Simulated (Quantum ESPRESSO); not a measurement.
## CrSBr: magnetism against biaxial strain

Wanted: the trend of the moments of CrSBr with biaxial strain.

Main program and level: Quantum ESPRESSO 7.5; PBE with U = 3.5 eV on Cr d (ortho-atomic projectors); plane waves with GBRV 1.5 PBE potentials, no spin-orbit coupling.

**1. The structure**

The structure is orthorhombic, space group Pmmn (No. 59). The conventional cell has a = 3.540 Å, b = 4.755 Å, c = 8.394 Å, α = 90.00°, β = 90.00°, γ = 90.00°. Nearest to Cr lie 4 S at 2.39 to 2.42 Å and 2 Br at 2.51 Å. Nearest to S lie 4 Cr at 2.39 to 2.42 Å. Nearest to Br lie 2 Cr at 2.51 Å. Farther neighbours and most contacts between anions are not listed.

Structure file:

```cif
data_structure
_symmetry_space_group_name_H-M 'P 1'
_symmetry_Int_Tables_number 1
_cell_length_a 3.5405
_cell_length_b 4.7555
_cell_length_c 8.3940
_cell_angle_alpha 90.000
_cell_angle_beta 90.000
_cell_angle_gamma 90.000
_cell_volume 141.33
loop_
_atom_site_label
_atom_site_type_symbol
_atom_site_fract_x
_atom_site_fract_y
_atom_site_fract_z
_atom_site_occupancy
Cr1 Cr 0.50000 0.00000 0.87874 1
Cr2 Cr 0.00000 0.50000 0.12126 1
S3 S 0.50000 0.50000 0.92950 1
S4 S 0.00000 0.00000 0.07050 1
Br5 Br 0.00000 0.00000 0.66596 1
Br6 Br 0.50000 0.50000 0.33404 1
```

The cell comes from Materials Project 2023-11-01, a database of computed structures, and need not be the stable phase.

**2. Biaxial 0.96, ferro ++**

Lengths in the Cartesian xy plane scale by the factor; z is kept. Atoms keep their fractional places. Seeded atoms are those given a starting moment.

The input, pw.in:

```
&CONTROL
  calculation = 'scf'
  prefix = 'pwscf'
  outdir = './tmp'
  pseudo_dir = './pseudo'
  disk_io = 'nowf'
  tprnfor = .true.
  tstress = .true.
/
&SYSTEM
  ibrav = 0
  nat = 6
  ntyp = 3
  ecutwfc = 40
  ecutrho = 280
  nbnd = 40
  occupations = 'smearing'
  smearing = 'fd'
  degauss = 0.00367493
  nspin = 2
  starting_magnetization(1) = 0.2143
  starting_magnetization(2) = 0
  starting_magnetization(3) = 0
/
&ELECTRONS
  conv_thr = 1.2d-08
  electron_maxstep = 150
  mixing_beta = 0.3
/
ATOMIC_SPECIES
Cr     51.9961 cr_pbe_v1.5.uspp.F.UPF
S      32.0600 s_pbe_v1.4.uspp.F.UPF
Br     79.9040 br_pbe_v1.4.uspp.F.UPF
CELL_PARAMETERS angstrom
   3.3988378944    0.0000000000    0.0000000000
   0.0000000000    4.5652529760    0.0000000000
   0.0000000000    0.0000000000    8.3940423500
ATOMIC_POSITIONS crystal
Cr      0.5000000000    0.0000000000    0.8787434000
Cr      0.0000000000    0.5000000000    0.1212566000
S       0.5000000000    0.5000000000    0.9295014300
S       0.0000000000    0.0000000000    0.0704985700
Br      0.0000000000    0.0000000000    0.6659578600
Br      0.5000000000    0.5000000000    0.3340421400
K_POINTS automatic
6 6 6 0 0 0
HUBBARD {ortho-atomic}
U Cr-3d 3.5000
```

Launch:

```console
OMP_NUM_THREADS=1 mpirun -n 4 pw.x -nk 4 -in pw.in > pw.out
```

Log:

```text
Program PWSCF v.7.5 starts

     Message from routine setup:
     using ibrav=0 with symmetry is DISCOURAGED, use correct ibrav instead

     K-points division:     npool     =       4
     Subspace diagonalization in iterative solution of the eigenvalue problem:

     bravais-lattice index     =            0
     lattice parameter (alat)  =       6.4229  a.u.
     unit-cell volume          =     878.9477 (a.u.)^3
     number of atoms/cell      =            6
     number of atomic types    =            3
     number of electrons       =        54.00
     number of Kohn-Sham states=           40
     kinetic-energy cutoff     =      40.0000  Ry
     charge density cutoff     =     280.0000  Ry
     scf convergence threshold =      1.2E-08
     mixing beta               =       0.3000
     number of iterations used =            8  plain     mixing
     Exchange-correlation=  SLA  PW   PBX  PBC
                           (   1   4   3   4   0   0   0)
     Hubbard projectors: ortho-atomic
     Hubbard parameters of DFT+U (Dudarev formulation) in eV:
     U(Cr-3d) =  3.5000

     Internal variables: lda_plus_u =T, lda_plus_u_kind = 0

     Internal variables: orbital_resolved =F, hub_pot_fix =F, apply_U = F

     celldm(1)=   6.422873  celldm(2)=   0.000000  celldm(3)=   0.000000
     celldm(4)=   0.000000  celldm(5)=   0.000000  celldm(6)=   0.000000

     crystal axes: (cart. coord. in units of alat)
               a(1) = (   1.000000   0.000000   0.000000 )
               a(2) = (   0.000000   1.343181   0.000000 )
               a(3) = (   0.000000   0.000000   2.469680 )

     reciprocal axes: (cart. coord. in units 2 pi/alat)
               b(1) = (  1.000000  0.000000  0.000000 )
               b(2) = (  0.000000  0.744502  0.000000 )
               b(3) = (  0.000000  0.000000  0.404911 )

     PseudoPot. # 1 for Cr read from file:
     cr_pbe_v1.5.uspp.F.UPF
     Pseudo is Ultrasoft + core correction, Zval = 14.0

     PseudoPot. # 2 for S  read from file:
     s_pbe_v1.4.uspp.F.UPF
     Pseudo is Ultrasoft + core correction, Zval =  6.0

     PseudoPot. # 3 for Br read from file:
     br_pbe_v1.4.uspp.F.UPF
     Pseudo is Ultrasoft + core correction, Zval =  7.0

     atomic species   valence    mass     pseudopotential
     Cr               14.00    51.99610     Cr( 1.00)
     S                 6.00    32.06000     S ( 1.00)
     Br                7.00    79.90400     Br( 1.00)

     Starting magnetic structure
     atomic species   magnetization
     Cr              0.214
     S               0.000
     Br              0.000

      8 Sym. Ops., with inversion, found ( 4 have fractional translation)

   Cartesian axes

     site n.     atom                  positions (alat units)
         1        Cr     tau(   1) = (   0.5000000   0.0000000   2.1702151  )
         2        Cr     tau(   2) = (   0.0000000   0.6715903   0.2994650  )
         3        S      tau(   3) = (   0.5000000   0.6715903   2.2955712  )
         4        S      tau(   4) = (   0.0000000   0.0000000   0.1741089  )
         5        Br     tau(   5) = (   0.0000000   0.0000000   1.6447029  )
         6        Br     tau(   6) = (   0.5000000   0.6715903   0.8249772  )

     number of k points=    64  Fermi-Dirac smearing, width (Ry)=  0.0037
                       cart. coord. in units 2pi/alat
        k(    1) = (   0.0000000   0.0000000   0.0000000), wk =   0.0046296
        k(    2) = (   0.0000000   0.0000000   0.0674851), wk =   0.0092593
        k(    3) = (   0.0000000   0.0000000   0.1349702), wk =   0.0092593
        k(    4) = (   0.0000000   0.0000000  -0.2024554), wk =   0.0046296
        k(    5) = (   0.0000000   0.1240836   0.0000000), wk =   0.0092593
        [... 59 further k-points ...]

     Dense  grid:    69475 G-vectors     FFT dimensions: (  36,  48,  90)

     Smooth grid:    30029 G-vectors     FFT dimensions: (  30,  36,  64)

     Check: negative core charge=   -0.000003
     Generating pointlists ...
     new r_m :   0.2818 (alat units)  1.8101 (a.u.) for type    1
     new r_m :   0.2818 (alat units)  1.8101 (a.u.) for type    2
     new r_m :   0.2992 (alat units)  1.9218 (a.u.) for type    3

     Initial potential from superposition of free atoms

     starting charge      51.9999, renormalised to      54.0000

     negative rho (up, down):  2.240E-03 1.443E-03

     STARTING HUBBARD OCCUPATIONS:

     =================== HUBBARD OCCUPATIONS ===================
     ------------------------ ATOM    1 ------------------------
     Tr[ns(  1)] (up, down, total) =   3.40000  0.00000  3.40000
     Atomic magnetic moment for atom   1 =   3.40000
     [... lines left out ...]
     ------------------------ ATOM    2 ------------------------
     Tr[ns(  2)] (up, down, total) =   3.40000  0.00000  3.40000
     Atomic magnetic moment for atom   2 =   3.40000
     [... lines left out ...]
     Number of occupied Hubbard levels =    6.8000

     Atomic wfc used for Hubbard projectors are orthogonalized

     Starting wfcs are   36 randomized atomic wfcs +    4 random wfcs

     Self-consistent Calculation

     iteration #  1     ecut=    40.00 Ry     beta= 0.30
     Davidson diagonalization with overlap
     ethr =  1.00E-02,  avg # of iterations =  5.5

     =================== HUBBARD OCCUPATIONS ===================
     ------------------------ ATOM    1 ------------------------
     Tr[ns(  1)] (up, down, total) =   3.61304  0.44105  4.05409
     Atomic magnetic moment for atom   1 =   3.17200
     [... lines left out ...]
     ------------------------ ATOM    2 ------------------------
     Tr[ns(  2)] (up, down, total) =   3.61304  0.44105  4.05409
     Atomic magnetic moment for atom   2 =   3.17200
     [... lines left out ...]
     Number of occupied Hubbard levels =    8.1082

     negative rho (up, down):  1.510E-03 2.328E-03

     total energy              =    -492.61679892 Ry
     estimated scf accuracy    <       1.21721973 Ry

     total magnetization       =     6.00 Bohr mag/cell
     absolute magnetization    =     6.82 Bohr mag/cell

     iteration #  2     ecut=    40.00 Ry     beta= 0.30
     Davidson diagonalization with overlap
     ethr =  2.25E-03,  avg # of iterations =  2.2

     negative rho (up, down):  8.326E-04 2.945E-03

     total energy              =    -492.87684105 Ry
     estimated scf accuracy    <       0.08461058 Ry

     total magnetization       =     6.00 Bohr mag/cell
     absolute magnetization    =     7.02 Bohr mag/cell

     [... further iterations left out ...]

     iteration # 13     ecut=    40.00 Ry     beta= 0.30
     Davidson diagonalization with overlap
     ethr =  3.67E-11,  avg # of iterations =  3.9

     negative rho (up, down):  0.000E+00 7.944E-03

     total energy              =    -492.90948009 Ry
     estimated scf accuracy    <       0.00000003 Ry

     total magnetization       =     6.00 Bohr mag/cell
     absolute magnetization    =     7.12 Bohr mag/cell

     iteration # 14     ecut=    40.00 Ry     beta= 0.30
     Davidson diagonalization with overlap
     ethr =  3.67E-11,  avg # of iterations =  2.1

     negative rho (up, down):  0.000E+00 7.944E-03

     Magnetic moment per site  (integrated on atomic sphere of radius R)
     atom   1 (R=0.282)  charge= 11.7477  magn=  2.8317
     atom   2 (R=0.282)  charge= 11.7477  magn=  2.8317
     atom   3 (R=0.282)  charge=  3.9885  magn= -0.1586
     atom   4 (R=0.282)  charge=  3.9885  magn= -0.1586
     atom   5 (R=0.299)  charge=  4.6476  magn= -0.0349
     atom   6 (R=0.299)  charge=  4.6476  magn= -0.0349

     End of self-consistent calculation

     =================== HUBBARD OCCUPATIONS ===================
     ------------------------ ATOM    1 ------------------------
     Tr[ns(  1)] (up, down, total) =   3.82833  0.58566  4.41400
     Atomic magnetic moment for atom   1 =   3.24267
     [... lines left out ...]
     ------------------------ ATOM    2 ------------------------
     Tr[ns(  2)] (up, down, total) =   3.82833  0.58566  4.41400
     Atomic magnetic moment for atom   2 =   3.24267
     [... lines left out ...]
     Number of occupied Hubbard levels =    8.8280

     Number of k-points >= 100: set verbosity='high' to print the bands.

     the Fermi energy is     6.6520 ev

!    total energy              =    -492.90948023 Ry
     estimated scf accuracy    <          1.0E-09 Ry
     smearing contrib. (-TS)   =      -0.00000047 Ry
     internal energy E=F+TS    =    -492.90947976 Ry

     The total energy is F=E-TS. E is the sum of the following terms:
     one-electron contribution =    -398.30400663 Ry
     hartree contribution      =     216.42751375 Ry
     xc contribution           =    -114.64449486 Ry
     ewald contribution        =    -196.65829057 Ry
     Hubbard energy            =       0.26979855 Ry

     total magnetization       =     6.00 Bohr mag/cell
     absolute magnetization    =     7.12 Bohr mag/cell

     convergence has been achieved in  14 iterations

     negative rho (up, down):  0.000E+00 7.944E-03

     Forces acting on atoms (cartesian axes, Ry/au):

     atom    1 type  1   force =     0.00000000    0.00000000   -0.01585162
     atom    2 type  1   force =     0.00000000    0.00000000    0.01585162
     atom    3 type  2   force =     0.00000000    0.00000000   -0.01984230
     atom    4 type  2   force =     0.00000000    0.00000000    0.01984230
     atom    5 type  3   force =     0.00000000    0.00000000   -0.02683012
     atom    6 type  3   force =     0.00000000    0.00000000    0.02683012

     Total force =     0.052246     Total SCF correction =     0.000085

     Computing stress (Cartesian axis) and pressure

     negative rho (up, down):  0.000E+00 7.944E-03
          total   stress  (Ry/bohr**3)                   (kbar)     P=      100.10
   0.00073934   0.00000000   0.00000000          108.76        0.00        0.00
   0.00000000   0.00079390   0.00000000            0.00      116.79        0.00
   0.00000000   0.00000000   0.00050808            0.00        0.00       74.74

=------------------------------------------------------------------------------=
   JOB DONE.
=------------------------------------------------------------------------------=
```

It took 2.5 min on 4 MPI ranks of Intel Xeon at 2.70GHz, shared host; peak memory 0.97 GiB; 9.9 min of CPU time.

Spin moment in the atom's sphere by atom:

| atom | spin moment in the atom's sphere (μB) |
| --- | --- |
| Cr1 | 2.83 |
| Cr2 | 2.83 |
| S3 | -0.16 |
| S4 | -0.16 |
| Br5 | -0.03 |
| Br6 | -0.03 |

Read from the output:

* smearing term TS: 6.42e-6 eV
* pressure: 10.01 GPa
* magnetization: 6 μB
* absolute magnetization: 7.124 μB
* final state: ferromagnetic

**3. Biaxial 0.96, antiferro +-**

Changes to pw.in since step 2:

```diff
@@ -12,6 +12,6 @@
   nat = 6
-  ntyp = 3
+  ntyp = 4
   ecutwfc = 40
   ecutrho = 280
-  nbnd = 40
+  nbnd = 37
   occupations = 'smearing'
@@ -21,4 +21,5 @@
   starting_magnetization(1) = 0.2143
-  starting_magnetization(2) = 0
+  starting_magnetization(2) = -0.2143
   starting_magnetization(3) = 0
+  starting_magnetization(4) = 0
 /
@@ -30,3 +31,4 @@
 ATOMIC_SPECIES
-Cr     51.9961 cr_pbe_v1.5.uspp.F.UPF
+Cr1    51.9961 cr_pbe_v1.5.uspp.F.UPF
+Cr2    51.9961 cr_pbe_v1.5.uspp.F.UPF
 S      32.0600 s_pbe_v1.4.uspp.F.UPF
@@ -38,4 +40,4 @@
 ATOMIC_POSITIONS crystal
-Cr      0.5000000000    0.0000000000    0.8787434000
-Cr      0.0000000000    0.5000000000    0.1212566000
+Cr1     0.5000000000    0.0000000000    0.8787434000
+Cr2     0.0000000000    0.5000000000    0.1212566000
 S       0.5000000000    0.5000000000    0.9295014300
@@ -47,2 +49,3 @@
 HUBBARD {ortho-atomic}
-U Cr-3d 3.5000
+U Cr1-3d 3.5000
+U Cr2-3d 3.5000
```

Log:

```text
     [... lines left out ...]
Program PWSCF v.7.5 starts
     [... lines left out ...]
     number of atoms/cell      =            6
     [... lines left out ...]
     number of electrons       =        54.00
     number of Kohn-Sham states=           37
     kinetic-energy cutoff     =      40.0000  Ry
     charge density cutoff     =     280.0000  Ry
     scf convergence threshold =      1.2E-08
     [... lines left out ...]
      4 Sym. Ops. (no inversion) found
     [... lines left out ...]
     number of k points=    64  Fermi-Dirac smearing, width (Ry)=  0.0037
     [... lines left out ...]
     iteration # 14     ecut=    40.00 Ry     beta= 0.30
     [... lines left out ...]
     Magnetic moment per site  (integrated on atomic sphere of radius R)
     atom   1 (R=0.282)  charge= 11.7450  magn=  2.7719
     atom   2 (R=0.282)  charge= 11.7450  magn= -2.7718
     atom   3 (R=0.282)  charge=  3.9940  magn=  0.0279
     atom   4 (R=0.282)  charge=  3.9935  magn= -0.0278
     atom   5 (R=0.299)  charge=  4.6459  magn= -0.0303
     atom   6 (R=0.299)  charge=  4.6458  magn=  0.0303
     [... lines left out ...]
     Tr[ns(  1)] (up, down, total) =   3.79756  0.61111  4.40868
     [... lines left out ...]
     Tr[ns(  2)] (up, down, total) =   0.61111  3.79757  4.40868
     [... lines left out ...]
     the Fermi energy is     6.6560 ev
!    total energy              =    -492.89958711 Ry
     estimated scf accuracy    <          8.4E-09 Ry
     smearing contrib. (-TS)   =      -0.00000043 Ry
     [... lines left out ...]
     total magnetization       =    -0.00 Bohr mag/cell
     absolute magnetization    =     6.82 Bohr mag/cell
     convergence has been achieved in  14 iterations
     [... lines left out ...]
     Total force =     0.051580     Total SCF correction =     0.000105
     [... lines left out ...]
          total   stress  (Ry/bohr**3)                   (kbar)     P=      101.51
     [... lines left out ...]
```

Wall time 2.3 min (4 MPI ranks); peak memory 0.94 GiB.

Spin moment in the atom's sphere by atom:

| atom | spin moment in the atom's sphere (μB) |
| --- | --- |
| Cr1 | 2.77 |
| Cr2 | -2.77 |
| S3 | 0.03 |
| S4 | -0.03 |
| Br5 | -0.03 |
| Br6 | 0.03 |

Read from the output:

```yaml
smearing_term_ts: 5.84e-6 eV
pressure: 10.15 GPa
magnetization: 0 μB
absolute_magnetization: 6.823 μB
final_state: antiferromagnetic
```

(Continued in part 2 of 2.)

[Logs and program files are shortened in this print: banners, set-up blocks, solver, clock and traceback lines can be left out without a mark of their own.]

[Logs are printed without paths, hosts, clocks, repeated set-up lines and the standing remarks that a program may print on its own settings, such as how far it seeks lower states.]

[Hosts, paths, dates, database ids (printed as entryN), source tags and the programs' standing remarks are cut or masked in the printed files.]

[Where a cell is said to come from a database of computed structures, the database is the Materials Project.]
